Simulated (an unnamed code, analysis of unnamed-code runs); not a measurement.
## Reproducing a measured charge-transition level: interstitial Mn in Si

Subject: interstitial Mn in Si. Wanted: its charge-transition level, in one set-up (PBEsol, 64-site cell, PBEsol lattice, 420 eV, k: the single point 1/4 1/4 1/4 then 2x2x2 shifted 0.5 0.5 0.5). The model is a cell of 64 host atoms with 1 Mn put in. The level is the Fermi energy at which two charge states have equal formation energy, after a correction for the images of the charge. A local or semilocal functional is the cheapest first rung.

**The experiment.** (+1/0) level below the conduction-band bottom: 0.42 eV, by DLTS (quoted in “Electronic structure of transition-atom impurities in semiconductors: Substitutional 3d impurities in silicon”, 1983, A. Zunger and U. Lindefelt, quoting earlier work (1981)). The runs below try to reproduce this.

Program: the unnamed code. Level of theory: plane-wave PAW DFT, PBEsol; relaxation of all atoms of a defect supercell. Results are calculated unless marked as measured.

## Step 1: Starting point

The cell holds 65 atoms: 64 Si and 1 Mn. Its edges and angles: a = 10.866 Å, b = 10.866 Å, c = 10.866 Å, α = 90.0°, β = 90.0°, γ = 90.0°. It derives from Si (space group Fd-3m). Nearest the centre at fractional (0.625, 0.625, 0.125): Mn65 at 0.00 Å, Si49 at 2.35 Å, Si51 at 2.35 Å, Si50 at 2.35 Å, Si52 at 2.35 Å, Si61 at 2.72 Å, Si38 at 2.72 Å, Si23 at 2.72 Å. The cell carries charge +1.

The host's primitive cell comes from a first run (plane-wave PAW DFT, PBEsol; relaxation of the host's cell and atoms): vectors of 3.842, 3.842 and 3.842 Å. That is 20.05 Å³ an atom, 0.1 % over the diffraction cell's volume. The supercell is built on it.

## Step 2: Relaxation, charge +1

Every later number rests on the structure around the defect, so the atoms are relaxed at the host's lattice first.

relax0/input.yaml reads:

```yaml
relax:
  f_tol: 0.02
  max_steps: 80
  random_displacement: { amplitude: 0.02, seed: 669 }
crystal:
  lattice:
    - [10.86609542, 0.0, 0.0]
    - [0.0, 10.86609542, 0.0]
    - [0.0, 0.0, 10.86609542]
  atoms:
    - { symbol: Si, position: [0.0, 0.0, 0.25] }
    - { symbol: Si, position: [0.0, 0.25, 0.0] }
    - { symbol: Si, position: [0.25, 0.0, 0.0] }
    - { symbol: Si, position: [0.25, 0.25, 0.25] }
    - { symbol: Si, position: [0.125, 0.125, 0.375] }
    - { symbol: Si, position: [0.125, 0.375, 0.125] }
    - { symbol: Si, position: [0.375, 0.125, 0.125] }
    - { symbol: Si, position: [0.375, 0.375, 0.375] }
    - { symbol: Si, position: [0.0, 0.0, 0.75] }
    - { symbol: Si, position: [0.0, 0.25, 0.5] }
    - { symbol: Si, position: [0.25, 0.0, 0.5] }
    - { symbol: Si, position: [0.25, 0.25, 0.75] }
    - { symbol: Si, position: [0.125, 0.125, 0.875] }
    - { symbol: Si, position: [0.125, 0.375, 0.625] }
    - { symbol: Si, position: [0.375, 0.125, 0.625] }
    - { symbol: Si, position: [0.375, 0.375, 0.875] }
    - { symbol: Si, position: [0.0, 0.5, 0.25] }
    - { symbol: Si, position: [0.0, 0.75, 0.0] }
    - { symbol: Si, position: [0.25, 0.5, 0.0] }
    - { symbol: Si, position: [0.25, 0.75, 0.25] }
    - { symbol: Si, position: [0.125, 0.625, 0.375] }
    - { symbol: Si, position: [0.125, 0.875, 0.125] }
    - { symbol: Si, position: [0.375, 0.625, 0.125] }
    - { symbol: Si, position: [0.375, 0.875, 0.375] }
    - { symbol: Si, position: [0.0, 0.5, 0.75] }
    - { symbol: Si, position: [0.0, 0.75, 0.5] }
    - { symbol: Si, position: [0.25, 0.5, 0.5] }
    - { symbol: Si, position: [0.25, 0.75, 0.75] }
    - { symbol: Si, position: [0.125, 0.625, 0.875] }
    - { symbol: Si, position: [0.125, 0.875, 0.625] }
    - { symbol: Si, position: [0.375, 0.625, 0.625] }
    - { symbol: Si, position: [0.375, 0.875, 0.875] }
    - { symbol: Si, position: [0.5, 0.0, 0.25] }
    - { symbol: Si, position: [0.5, 0.25, 0.0] }
    - { symbol: Si, position: [0.75, 0.0, 0.0] }
    - { symbol: Si, position: [0.75, 0.25, 0.25] }
    - { symbol: Si, position: [0.625, 0.125, 0.375] }
    - { symbol: Si, position: [0.625, 0.375, 0.125] }
    - { symbol: Si, position: [0.875, 0.125, 0.125] }
    - { symbol: Si, position: [0.875, 0.375, 0.375] }
    - { symbol: Si, position: [0.5, 0.0, 0.75] }
    - { symbol: Si, position: [0.5, 0.25, 0.5] }
    - { symbol: Si, position: [0.75, 0.0, 0.5] }
    - { symbol: Si, position: [0.75, 0.25, 0.75] }
    - { symbol: Si, position: [0.625, 0.125, 0.875] }
    - { symbol: Si, position: [0.625, 0.375, 0.625] }
    - { symbol: Si, position: [0.875, 0.125, 0.625] }
    - { symbol: Si, position: [0.875, 0.375, 0.875] }
    - { symbol: Si, position: [0.5, 0.5, 0.25] }
    - { symbol: Si, position: [0.5, 0.75, 0.0] }
    - { symbol: Si, position: [0.75, 0.5, 0.0] }
    - { symbol: Si, position: [0.75, 0.75, 0.25] }
    - { symbol: Si, position: [0.625, 0.625, 0.375] }
    - { symbol: Si, position: [0.625, 0.875, 0.125] }
    - { symbol: Si, position: [0.875, 0.625, 0.125] }
    - { symbol: Si, position: [0.875, 0.875, 0.375] }
    - { symbol: Si, position: [0.5, 0.5, 0.75] }
    - { symbol: Si, position: [0.5, 0.75, 0.5] }
    - { symbol: Si, position: [0.75, 0.5, 0.5] }
    - { symbol: Si, position: [0.75, 0.75, 0.75] }
    - { symbol: Si, position: [0.625, 0.625, 0.875] }
    - { symbol: Si, position: [0.625, 0.875, 0.625] }
    - { symbol: Si, position: [0.875, 0.625, 0.625] }
    - { symbol: Si, position: [0.875, 0.875, 0.875] }
    - { symbol: Mn, position: [0.625, 0.625, 0.125], spin: 4.0 }
  host:
    repeats: [2, 2, 2]
    atoms:
      - { symbol: Si, position: [0.0, 0.0, 0.5] }
      - { symbol: Si, position: [0.0, 0.5, 0.0] }
      # ... 6 more atoms of the perfect host
total_charge: 1
basis:
  ecutwfc: 420
  xc_grid: 2
hamiltonian:
  xc: pbesol
kpoints:
  mp_grid: { grid: [1, 1, 1], shift: [0.25, 0.25, 0.25] }
magnetization:
  spin_polarized: true
  initial_magnetization: 4
  spin_locking: { lock_magnetization: hard }
scf:
  occupations: { method: fermi_dirac, width: 0.01 }
  max_iter: 120
output:
  forces: true
  charged_corrections:
    epsilon: 13.29
    static_epsilon: 13.29
    defect_position: [0.625, 0.625, 0.125]
checkpoint:
  write: "../relax0.run"
  compress: false
  write_wavefunctions: true
  write_every: 100000
```

Launch:

```console
$ dft run input.yaml --threads 2 --pin off --max-ram 4710MiB --backend cpu --events-out ev --progress --plain --runs-dir out
```

Numbers of over 12 decimals in the logs are rounded to 6 here.

The program printed:

```text
[... repeated set-up lines and file paths are left out, and long positions are rounded to six places ...]
Engine: dft, aarch64-unknown-linux-gnu
Pseudopotentials: kind: paw
Pseudopotential: Si, paw, valence charge 4, recommended cutoff 420 eV (normal), Si.paw
Pseudopotential: Mn, paw, valence charge 15, recommended cutoff 420 eV (normal), Mn.paw
Functional definition: PBEsol
  exchange = pbesol_x
  correlation = pbesol_c
Crystal: 65 atoms, lattice volume = 1282.982 Å³
Basis set: ecut = 420 eV, 25173 PW (Γ), exchange–correlation on 150×150×150 points (8 copies of the dense FFT grid, shifted against one another)
Bands: 202, of which v1, the nominal top of the filled ones, is band 135 counted from 1 (134 counted from 0)
Symmetry: 1 space group operations
k-points: 1
Non-local potential: Si, projectors of the file, l = 0: 2, l = 1: 2, l = 2: 2
Non-local potential: Mn, projectors of the file, l = 0: 3, l = 1: 2, l = 2: 3, l = 3: 1
PAW form: soft (Blöchl's): semilocal exchange-correlation on the pseudo side does not see the compensation charge
PAW frozen core: Si, regenerated for the run's functional, and the local potential with it (the file was generated under x = pbe(κ = 0.804, μ = 0.219515), c = pbe(β = 0.066725))
PAW frozen core: Mn, regenerated for the run's functional, and the local potential with it (the file was generated under x = pbe(κ = 0.804, μ = 0.219515), c = pbe(β = 0.066725))
PAW one-centre angular grid: Si, 110 points (default); XC on 64 Gauss nodes
PAW one-centre angular grid: Mn, 590 points (default); XC on 64 Gauss nodes
Initial density: superposition of atomic densities (chi_scale 0.1, normalization cell)
Starting moments: Σ|m| = 4 μB on 1 of 65 sites
Initial wavefunctions: pseudopotential atomic-orbital guess
Functional: x = pbesol(κ = 0.804, μ = 0.123457), c = pbesol(β = 0.046)
SCF iter   1: F=—  HF=-43654.001087 eV  |F-HF|=—  |Δ(HF+E_count)|=         —  Δρ=2.34e-2 (↑2.28e-2 ↓2.34e-2)  dr2=2.60e1  dr2_m=1.26e-1  M=4.000 μB ∫|m|=4.518 μB  β_m=0.30  ethr=3.10e-3  ⟨swp⟩=6.0  Hψ=1840  notcnv=0  defer=85
preconditioner: auto → Resta (q_TF=auto, 2.104 Å⁻¹)  ε∞=5.5  [insulator: Δε(μ)=0.102 eV  Ē_g=7.938 eV  σ=0.010 eV  W_gap=0.99  n_scr=202 (ndim 8)  ℏωp=16.8 eV  f_vac=0.000  D(μ)=1.27/eV (n_scr^D=0)  ε∞_Penn≈5.5]
spin=Collinear: Resta preconditioning applied to the charge; magnetization (m = ρ↑ − ρ↓) channel mixes plain (no charge-response kernel on spin).
SCF iter   2: F=—  HF=-43651.774552 eV  |F-HF|=—  |Δ(HF+E_count)|=    2.23e0  Δρ=1.75e-2 (↑1.71e-2 ↓1.75e-2)  dr2=1.44e1  dr2_m=1.38e-1  M=4.000 μB ∫|m|=4.529 μB  β_m=0.65  ethr=3.10e-3  ⟨swp⟩=2.5  Hψ=480  notcnv=0  defer=118
SCF iter   3: F=—  HF=-43649.088141 eV  |F-HF|=—  |Δ(HF+E_count)|=    2.69e0  Δρ=6.49e-3 (↑4.24e-3 ↓6.49e-3)  dr2=1.70e0  dr2_m=2.13e-2  M=4.000 μB ∫|m|=4.533 μB  β_m=0.56  ethr=3.10e-3  ⟨swp⟩=3.0  Hψ=684  notcnv=0  defer=120
SCF iter   4: F=—  HF=-43648.986541 eV  |F-HF|=—  |Δ(HF+E_count)|=   1.02e-1  Δρ=3.94e-3 (↑3.94e-3 ↓1.68e-3)  dr2=1.18e-1  dr2_m=6.74e-2  M=4.000 μB ∫|m|=4.554 μB  β_m=0.76  ethr=6.30e-4  ⟨swp⟩=3.0  Hψ=764  notcnv=0  defer=120
SCF iter   5: F=—  HF=-43649.050922 eV  |F-HF|=—  |Δ(HF+E_count)|=         —  Δρ=2.08e-3 (↑2.08e-3 ↓1.10e-3)  dr2=1.98e-2  dr2_m=2.80e-2  M=4.000 μB ∫|m|=4.488 μB  β_m=0.76  ethr=4.38e-5  ⟨swp⟩=2.5  Hψ=725  notcnv=0  defer=120
SCF iter   6: F=—  HF=-43649.050083 eV  |F-HF|=—  |Δ(HF+E_count)|=   8.40e-4  Δρ=6.32e-4 (↑6.32e-4 ↓1.38e-4)  dr2=6.18e-3  dr2_m=1.20e-3  M=4.000 μB ∫|m|=4.473 μB  β_m=0.84  ethr=7.33e-6  ⟨swp⟩=3.0  Hψ=689  notcnv=0  defer=120
SCF iter   7: F=—  HF=-43649.049205 eV  |F-HF|=—  |Δ(HF+E_count)|=   8.78e-4  Δρ=6.07e-5 (↑4.63e-5 ↓6.07e-5)  dr2=6.10e-5  dr2_m=2.57e-5  M=4.000 μB ∫|m|=4.465 μB  β_m=0.92  ethr=2.29e-6  ⟨swp⟩=2.0  Hψ=688  notcnv=0  defer=120
SCF iter   8: F=—  HF=-43649.049225 eV  |F-HF|=—  |Δ(HF+E_count)|=   1.99e-5  Δρ=4.16e-5 (↑4.16e-5 ↓3.08e-5)  dr2=5.79e-5  dr2_m=8.82e-7  M=4.000 μB ∫|m|=4.463 μB  β_m=0.87  ethr=2.26e-8  ⟨swp⟩=2.5  Hψ=682  notcnv=0  defer=120
SCF iter   9: F=—  HF=-43649.049216 eV  |F-HF|=—  |Δ(HF+E_count)|=   9.03e-6  Δρ=1.01e-5 (↑1.01e-5 ↓2.54e-6)  dr2=2.14e-6  dr2_m=2.86e-7  M=4.000 μB ∫|m|=4.463 μB  β_m=0.87  ethr=2.14e-8  ⟨swp⟩=2.0  Hψ=676  notcnv=0  defer=120
SCF iter  10: F=-43649.049209 eV  HF=-43649.049216 eV  |F-HF|=7.44e-6  |Δ(HF+E_count)|=   7.25e-7  Δρ=1.12e-5 (↑9.28e-6 ↓1.12e-5)  dr2=7.97e-6  dr2_m=2.36e-8  M=4.000 μB ∫|m|=4.462 μB  ethr=7.94e-10  ⟨swp⟩=1.5  Hψ=845  notcnv=0
SCF 1 converged in 10 iterations: F = -43649.049209 eV  dr2 = 7.97e-6
  greatest PAW one-centre occupation: 1.002 electrons in one spin orbital (limit 2), on the Mn atom at site 64 (counted from 0), in its partial waves of l = 1
relax step   1: F+E_penalty+E_count = -43649.04920903 eV  Δ(F+E_penalty+E_count) = +0.000e0 eV  max|allowed force component| = 9.805e-1 eV/Å  Δτ_max = 0.0000 Å  (10 SCF iters, dr2 threshold 1.00e-5 eV, accepted)
[... the SCF cycles and remarks between the steps are left out from here to the last step ...]
relax step   2: F+E_penalty+E_count = -43649.38256670 eV  Δ(F+E_penalty+E_count) = -3.334e-1 eV  max|allowed force component| = 4.298e-1 eV/Å  Δτ_max = 0.0637 Å  (8 SCF iters, dr2 threshold 6.01e-5 eV, accepted)
relax step   3: F+E_penalty+E_count = -43649.36066931 eV  Δ(F+E_penalty+E_count) = +2.190e-2 eV  max|allowed force component| = 3.730e-1 eV/Å  Δτ_max = 0.1076 Å  (8 SCF iters, dr2 threshold 1.15e-5 eV, rejected (line search))
relax step   4: F+E_penalty+E_count = -43649.42546078 eV  Δ(F+E_penalty+E_count) = -4.289e-2 eV  max|allowed force component| = 3.229e-2 eV/Å  Δτ_max = 0.0490 Å  (9 SCF iters, accepted)
SCF iter   1: F=—  HF=-43649.427030 eV  |F-HF|=—  |Δ(HF+E_count)|=         —  Δρ=1.82e-4 (↑1.34e-4 ↓1.82e-4)  dr2=6.27e-4  dr2_m=1.55e-4  M=4.000 μB ∫|m|=4.522 μB  β_m=0.65  ethr=1.59e-6  ⟨swp⟩=5.0  Hψ=953  notcnv=0  defer=120
SCF iter   2: F=—  HF=-43649.425961 eV  |F-HF|=—  |Δ(HF+E_count)|=   1.07e-3  Δρ=6.38e-5 (↑5.56e-5 ↓6.38e-5)  dr2=7.64e-5  dr2_m=1.98e-5  M=4.000 μB ∫|m|=4.522 μB  β_m=0.64  ethr=2.32e-7  ⟨swp⟩=2.0  Hψ=731  notcnv=0  defer=120
SCF iter   3: F=—  HF=-43649.425963 eV  |F-HF|=—  |Δ(HF+E_count)|=   2.48e-6  Δρ=1.81e-5 (↑1.81e-5 ↓1.24e-5)  dr2=4.82e-6  dr2_m=1.27e-6  M=4.000 μB ∫|m|=4.522 μB  β_m=0.70  ethr=2.83e-8  ⟨swp⟩=2.0  Hψ=674  notcnv=0  defer=120
SCF iter   4: F=—  HF=-43649.425963 eV  |F-HF|=—  |Δ(HF+E_count)|=   5.52e-7  Δρ=9.27e-6 (↑9.27e-6 ↓4.96e-6)  dr2=1.90e-6  dr2_m=1.18e-7  M=4.000 μB ∫|m|=4.522 μB  β_m=0.62  ethr=1.79e-9  ⟨swp⟩=2.5  Hψ=675  notcnv=0  defer=120
SCF iter   5: F=—  HF=-43649.425963 eV  |F-HF|=—  |Δ(HF+E_count)|=   7.15e-8  Δρ=4.09e-6 (↑4.09e-6 ↓2.46e-6)  dr2=1.50e-7  dr2_m=9.10e-8  M=4.000 μB ∫|m|=4.522 μB  β_m=0.71  ethr=7.03e-10  ⟨swp⟩=3.0  Hψ=676  notcnv=0  defer=120
SCF iter   6: F=-43649.425963 eV  HF=-43649.425963 eV  |F-HF|=1.33e-9  |Δ(HF+E_count)|=   1.02e-8  Δρ=1.22e-6 (↑1.22e-6 ↓9.20e-7)  dr2=1.76e-8  dr2_m=8.97e-9  M=4.000 μB ∫|m|=4.522 μB  ethr=3.70e-11  ⟨swp⟩=2.5  Hψ=1254  notcnv=0
SCF 5 converged in 6 iterations: F = -43649.425963 eV  dr2 = 1.76e-8
relax step   5: F+E_penalty+E_count = -43649.42596274 eV  Δ(F+E_penalty+E_count) = -5.020e-4 eV  max|allowed force component| = 1.303e-2 eV/Å  Δτ_max = 0.0052 Å  (6 SCF iters, accepted)
NSCF: frozen V_eff on 1 k-points
the band table was solved once a step of the walk had ended and its energy, with any forces and stress, was formed, with the checks that follow a solve (2100 applications of the Hamiltonian). They found nothing against the state; [...]
SCF converged after 6 iterations
Stability checked in part: among states of this total moment the steps that led to this state did not find it unstable. No probe was made; neither looks for a lower state of another moment (fixed_total_moment; see scf.lower_state_search)
Magnetization: 4.0000 μB (137.0000 up, 133.0000 down)
Absolute magnetization: 4.5276 μB (∫|ρ↑−ρ↓|, with the PAW one-centre terms)
Spin contamination: 0.1698 ħ² per cell (⟨S²⟩ above its minimum at these occupations)
Per-site moments (μB) at R_I (Å): [(0.00328469, 0.969118), (0.00791358, 0.968906), (0.00791919, 0.968948), [... 62 left out ...]
Free energy (F): -43649.425963 eV
Harris-Foulkes:  -43649.425963 eV  (|F-HF|=1.33e-9)
Internal energy: -43649.425963 eV  (E = F + TS)
E sigma→0 (E₀):  -43649.425963 eV
Entropy (-TS):   -0.000000 eV (-0.000 meV/atom)
Fermi energy:    6.550190 (↑ 6.614460, ↓ 6.550190) eV
--- Per-component energies (eV) ---
  E_band       = -44.088136
  E_kinetic    = 2878.940515
  E_local      = -5848.804862  (includes V_loc(G=0)·N_el)
  E_nonlocal   = 1911.051004
  E_hartree    = 2304.653519
  E_xc         = -3604.389718
  E_vxc        = -3132.078039  (∫ρ·V_xc dr)
  E_paw        = -33206.602911  (= ΣΔE_a)
  E_vpaw       = -462.503239  (= ΣTr[D̂ρ^β])
  E_aug_tail   = 0.000371  (compensation charges beyond the density's cutoff)
  E_ewald      = -8086.463412
  E_core_change = 2.189532  (= ΣΔE_core)
  E_smearing   = -0.000000  (= −TS)
  E_closure    = 0.000000  (closes the sum)
  E_deformation_potential = 12.816723  (in the stress; not in F)
  Σ components = -43649.425963   (vs F -43649.425963, Δ=0.00e0)
--- Forces (eV/Å), atoms counted from 1 ---
  atom   1  Si     0.00131351    -0.00071956    -0.00176843
  atom   2  Si     0.00343086     0.00250002    -0.00224136
  [... 20 atoms left out ...]
  atom  23  Si    -0.00122870    -0.00200248    -0.00284105
  [... 25 atoms left out ...]
  atom  49  Si    -0.00127927     0.00093873    -0.00553076
  atom  50  Si     0.00430933    -0.00141558    -0.00186530
  atom  51  Si    -0.00371747     0.00549619    -0.00271979
  atom  52  Si     0.00622536     0.00006941    -0.00239287
  atom  53  Si     0.00016766     0.00200283     0.00048378
  atom  54  Si    -0.00114153    -0.00143595     0.00079799
  atom  55  Si     0.00051359     0.00262101     0.00329145
  [... 5 atoms left out ...]
  atom  61  Si    -0.00387854    -0.00159237    -0.00320961
  [... 3 atoms left out ...]
  atom  65  Mn    -0.00469245    -0.01303313     0.01302927
  max |Σ_I F_I| component: 2.54e-5 eV/Å
--- Charged-cell corrections in eV (Makov–Payne, q = +1.000 e, ε = 13.290) ---
  F (periodic)     = -43649.425963  (uncorrected; the corrections below are reported, never added to it)
  E_corr1          = +0.141458  (monopole, q²α_M/2εL)
  F Makov-Payne    = -43649.284505  (F + E_corr1; no measured alignment; for a localised charge, not one spread in a band: unchecked)
  no potential alignment in this run, which stands beside a crystal: run the host's input off dft write-host-input, and read the two finished runs by dft place-levels (neither reads a slab, a wire or a sheet, whose cell leaves a vacuum)
--- Band table (eV) ---
  k-point 0 ↑: bands = ["-73.6231", "-42.6943", "-42.6918", "-42.2464", [... 194 left out ...] "10.4003", "10.4097", "10.5398", "10.5455"]
  k-point 0 ↓: bands = ["-70.5483", "-39.5782", "-39.5766", "-39.4386", [... 194 left out ...] "10.4589", "10.4591", "10.5596", "10.5746"]
--- Relaxed structure (5 steps of the walk, 4 accepted, 0 SCFs on fresh bases) ---
  F+E_penalty+E_count = -43649.42596274 eV   max|allowed force component| = 1.303e-2 eV/Å
  atoms:
    - { symbol: Si, position: [0.000211, 0.000150, 0.249469] }
    - { symbol: Si, position: [0.000665, 0.249467, 0.000718] }
    [... 20 atoms left out ...]
    - { symbol: Si, position: [0.377049, 0.624704, 0.124748] }
    [... 25 atoms left out ...]
    - { symbol: Si, position: [0.496771, 0.496603, 0.257211] }
    - { symbol: Si, position: [0.496514, 0.757286, -0.003412] }
    - { symbol: Si, position: [0.757371, 0.496373, -0.003368] }
    - { symbol: Si, position: [0.751012, 0.751069, 0.251104] }
    - { symbol: Si, position: [0.624644, 0.624525, 0.378251] }
    - { symbol: Si, position: [0.624576, 0.878247, 0.124529] }
    - { symbol: Si, position: [0.878193, 0.624479, 0.124573] }
    [... 5 atoms left out ...]
    - { symbol: Si, position: [0.624807, 0.624658, 0.877129] }
    [... 3 atoms left out ...]
    - { symbol: Mn, position: [0.624222, 0.624273, 0.123748] }
```

Run time: 5.4 min. Hardware: 2 threads of Arm Neoverse V1, shared host; peak memory 2.8 GiB; 11 min of CPU time.

Step by step:

```tsv
step	energy less that of the first step (eV)	largest force component (eV/Å)
1	0.0000	0.9805
2	-0.3334	0.4298
3	-0.3115	0.3730
4	-0.3763	0.0323
5	-0.3768	0.0130
```

Relaxation step 3 was tried and not accepted.

The atoms that moved most (Å, from the sites as typed, ahead of the random displacement):

```tsv
atom	dx	dy	dz	length
Si50	-0.039	0.079	-0.038	0.096
Si51	0.079	-0.040	-0.037	0.096
Si49	-0.037	-0.037	0.078	0.094
Si48	0.028	-0.051	-0.052	0.078
Si32	-0.050	0.028	-0.052	0.077
Si8	-0.050	-0.051	0.027	0.076
Si44	-0.022	-0.021	-0.022	0.037
Si28	-0.021	-0.022	-0.022	0.037
```

Neighbours of Mn65 at the end:

```tsv
atom	distance (Å)
Si52	2.390
Si50	2.434
Si51	2.436
Si49	2.438
Si61	2.680
Si23	2.686
Si38	2.688
Si55	2.760
Si54	2.760
Si53	2.765
```

Numbers from this step:

```
free energy                           : -43649.4260 eV
total moment                          : 4.000 μB
integral of the absolute spin density : 4.528 μB
spin contamination                    : 0.1698
```

The series, run alike:

```tsv
run	outcome	energy less the first (eV)	moment (μB)	time
relaxation, charge +1	converged	0.0000	4.00	5.4 min
relaxation, charge 0	converged	6.6560	3.00	7.3 min
```

The relaxation ends 5.8 meV an atom lower than the displaced start, with a largest force component of 0.013 eV/Å.

[end of part 1 of 2]

[Logs are printed without paths, hosts, clocks, repeated set-up lines and the standing remarks that a program may print on its own settings, such as how far it seeks lower states.]

[Hosts, paths, dates, database ids (printed as entryN), source tags and the programs' standing remarks are cut or masked in the printed files.]

[For some hosts the program warned that the k-mesh of the response run may be too coarse for force constants and the static dielectric constant; such warnings are not shown here.]
